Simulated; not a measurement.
# One crystal, many levels of theory: CaHBr (layers cut from the bulk crystal), part 2 of 2

Aim: the gap of CaHBr (layers cut from the bulk crystal) at several levels of theory on one structure, with the time that each takes.

Density functionals, hybrids and G0W0, plane waves, PAW. Known limits of the many-body steps: finite bands, screening cutoff and k mesh; no spin-orbit coupling in G0W0; screening cutoff under 40 eV in some runs.

So far. Step 3 (PBEsol+SOC on the 6×6×1 mesh): Over mesh and listed points the gap is 3.885 eV, from k = (0.000, 0.167, 0.000) to k = Γ. The least direct gap found is 3.942 eV, at k = Γ. PBEsol+SOC against PBEsol: 3.885 − 3.914 = −0.029 eV, with the same mesh, set of files (read in its fully relativistic form for the spin-orbit run) and cutoff, and both edges at the same k points.

### Step 5. G0W0@PBEsol, 6×6×1 mesh, 814 empty bands, screening to 65 eV, PAW set soft_1 files

G0W0 replaces the xc potential by a self-energy built once from the orbitals of the start. Levels are corrected in the window of bands that the input names, at points of the mesh.

This step: G0W0 on PBEsol, plane waves, PAW; PAW set soft_1.

Contents of input.yaml:

```yaml
crystal:
  lattice:
    - [3.7578415835, 0.0, 0.0]
    - [0.0, 3.7578415835, 0.0]
    - [0.0, 0.0, 48.5]
  atoms:
    - { symbol: Br, position: [0.0, 0.5, 0.3695835134] }
    - { symbol: Ca, position: [0.5, 0.0, 0.3970131459] }
    - { symbol: H, position: [0.5, 0.5, 0.4230615292] }
    - { symbol: H, position: [0.0, 0.0, 0.4230615292] }
    - { symbol: Ca, position: [0.0, 0.5, 0.4491791566] }
    - { symbol: Br, position: [0.5, 0.0, 0.4750535833] }
    - { symbol: Br, position: [0.0, 0.5, 0.5249464167] }
    - { symbol: Ca, position: [0.5, 0.0, 0.5508208434] }
    - { symbol: H, position: [0.5, 0.5, 0.5769384708] }
    - { symbol: H, position: [0.0, 0.0, 0.5769384708] }
    - { symbol: Ca, position: [0.0, 0.5, 0.6029868541] }
    - { symbol: Br, position: [0.5, 0.0, 0.6304164866] }
  periodic: [true, true, false]
kpoints:
  mp_grid: { grid: [6, 6, 1] }
hamiltonian:
  xc: pbesol
  pseudopotentials: { kind: paw, paw: { folder: soft_1 }, xc_functional: pbe }
scf:
  occupations: { method: fixed }
  convergence: { dr2_threshold: 1.0e-10 }
gw:
  n_empty_bands: 814
  ecut_chi: 65.0
  qp_bands: [v4, c4]
  qp_kpoints: band_edges
  screening: { model: contour_deformation }
```

On the command line:

```sh
$ dft run input.yaml --threads 2 --pin off --max-ram 92160MiB --backend cuda --events-out ev --progress --plain --runs-dir out --devices 1 --max-vram 13GiB
```

Numbers of over 12 decimals in the logs are rounded to 6 here.

What it wrote:

```text
GPUs: using 1 of 1 available (devices: 1).
[...]
GPU FFT provider: cuFFT
GPU libraries: cuBLAS 13.8.2, cuFFT 12.4.0, cuSOLVER 12.3.4
Crystal: 12 atoms, lattice volume = 684.887 Å³
Basis set: ecut = 420 eV, 13363 PW (Γ)
Bands: 48, of which v1, the nominal top of the filled ones, is band 36 counted from 1 (35 counted from 0)
Symmetry: 16 space group operations
[...]
k-points: 10 of 36
[...]
1    40     -1.8062    -7.0211    -4.2866   -13.0158  0.8068    -0.0551    -0.0981  root
[...]
9    37     -2.4695    -6.2407    -3.9170   -11.4080  0.8180    -1.2003    -1.2192  root
     9    38     -2.4695    -6.2407    -3.9170   -11.4080  0.8180    -1.2003    -1.2192  root
     9    39     -1.8767    -6.9287    -3.9755   -12.2791  0.8103    -0.4757    -0.5019  root
     9    40     -1.8767    -6.9287    -3.9755   -12.2791  0.8103    -0.4757    -0.5019  root
[key lines of the parts left out:]
SCF converged after 12 iterations
Free energy (F): -18199.823592 eV
Fermi energy:    -6.736880 eV
```

It took 75 s on 1 × NVIDIA H100 80GB HBM3 (shared by 6 runs) with 2 threads of AMD EPYC 7R13 (Zen 3), shared host; peak memory 4.2 GiB.

Numbers from this step:

```yaml
bands_summed: 850
plane_waves_in_the_screening_matrix: 875
g0w0_gap_over_the_corrected_points: 6.588 eV
k_of_the_valence_top: 0, 0.1667, 0
k_of_the_conduction_bottom: 0, 0, 0
starting_gap_on_the_mesh: 3.914 eV
z_at_the_valence_top: 0.7922
z_at_the_conduction_bottom: 0.8146
least_direct_g0w0_gap_over_the_corrected_points: 6.651 eV
```

Over all 10 irreducible mesh points the G0W0 gap is 6.588 eV, from k = (0.000, 0.167, 0.000) to k = Γ. The PBEsol gap of this run on the mesh is 3.914 eV. The two states that bound the G0W0 gap lie that far apart at the start, so the correction of the gap is 6.588 − 3.914 = +2.674 eV. The program's warnings for this run: eigensolver not converged.

### Step 6. The ladder

Each gap is the least one over the points named; times are wall times on shared hosts, not benchmarks. A G0W0 time includes the run's own self-consistent start. Runs with listed points see these and the mesh alone, so an edge that moves elsewhere is missed. Rows marked * are further runs, not shown as steps, whose inputs differ from the G0W0 step on the same start in the columns given; solver thresholds can differ too.

```csv
level,mesh,"files, cutoff","bands summed, screening",points,gap (eV),valence top,conduction bottom,least direct gap (eV),time
PBEsol,6×6×1,"soft_1 PAW, 420 eV",-,mesh and path,3.914,"(0.000, 0.167, 0.000)",Γ,3.992,10 s
PBEsol+SOC,6×6×1,"soft_1 PAW, 420 eV",-,mesh and listed points,3.885,"(0.000, 0.167, 0.000)",Γ,3.942,15 s
HSE06,6×6×1,"soft_1 PAW, 420 eV",-,mesh and listed points,5.302,"(0.000, 0.167, 0.000)",Γ,5.381,62 s
G0W0@PBEsol*,6×6×1,"soft_1 PAW, 420 eV","371, 36 eV",all 10 irreducible mesh points,6.511,"(0.000, 0.167, 0.000)","(-0.500, -0.500, 0.000)",6.596,40 s
G0W0@PBEsol,6×6×1,"soft_1 PAW, 420 eV","850, 65 eV",all 10 irreducible mesh points,6.588,"(0.000, 0.167, 0.000)",Γ,6.651,75 s
```

### Step 7. Summary of results

| Item | Value |
| --- | --- |
| PBEsol, over mesh and path | 3.914 eV |
| PBEsol+SOC, over mesh and listed points | 3.885 eV |
| HSE06, over mesh and listed points | 5.302 eV |
| G0W0@PBEsol (850 bands, 6×6×1), over all 10 irreducible mesh points | 6.588 eV |
| known limits | finite bands, screening cutoff and k mesh; no spin-orbit coupling in G0W0; screening cutoff under 40 eV in some runs |

The rows run from 3.885 eV (PBEsol+SOC) to 6.588 eV (G0W0@PBEsol (850 bands, 6×6×1)). They differ in bands and screening cutoff of G0W0 and the points over which the gap was sought as well as in level, so only pairs that share these are like for like. PBEsol+SOC against PBEsol: 3.885 − 3.914 = −0.029 eV, with the same mesh, set of files (read in its fully relativistic form for the spin-orbit run) and cutoff, and both edges at the same k points. The spin-orbit run sees mesh and listed points alone, so its gap is an upper bound: the coupling can move an edge off these points, and the change over the zone, its sign included where it is small, is not known. HSE06 against PBEsol: 5.302 − 3.914 = +1.388 eV, with the same mesh, files and cutoff, and both edges at the same k points. G0W0@PBEsol (850 bands, 6×6×1) moves the gap of its own start on the mesh by 6.588 − 3.914 = +2.674 eV, between the same two levels. Both edges that PBEsol shows over mesh and path lie at k points where levels were corrected. Levels at other points were not corrected, so a lower G0W0 gap elsewhere in the zone is not ruled out. What spin-orbit coupling does to the G0W0 levels was not computed, so no sum with the G0W0 gap is formed. For G0W0@PBEsol: from 371 bands and 36 eV to 850 bands and 65 eV the gap moves by 6.588 − 6.511 = +0.077 eV; bands and screening cutoff rise together, so their parts are not told apart. The states that bound the gap change along the series, so no limit is drawn and it is not known. For G0W0@PBEsol (850 bands, 6×6×1): the program's warnings for this run: eigensolver not converged. The G0W0 runs are scalar-relativistic. No pair of G0W0 runs that differ in the mesh alone is shown (6×6×1 is a supercell whose nearest images lie 23 Å apart), so the error from the mesh is not known here. G0W0 is shown with one set of atomic data (soft_1 PAW), so the error from the files is not known here. A screening cutoff under 40 eV is crude: G0W0@PBEsol with 371 bands at 36 eV.

[Paths, hosts, dates, memory and timing lines, banners, echoed tables and standing remarks are left out of the program output.]

[Logs are printed without paths, hosts, clocks, repeated set-up lines and the standing remarks that a program may print on its own settings, such as how far it seeks lower states.]

[Runs of the session that timed out or met a known fault of the program may be left out.]

[Cells called generated may have been cut or substituted from an entry of the Crystallography Open Database or the Materials Project.]

[Hosts, paths, dates, database ids (printed as entryN), source tags and the programs' standing remarks are cut or masked in the printed files.]
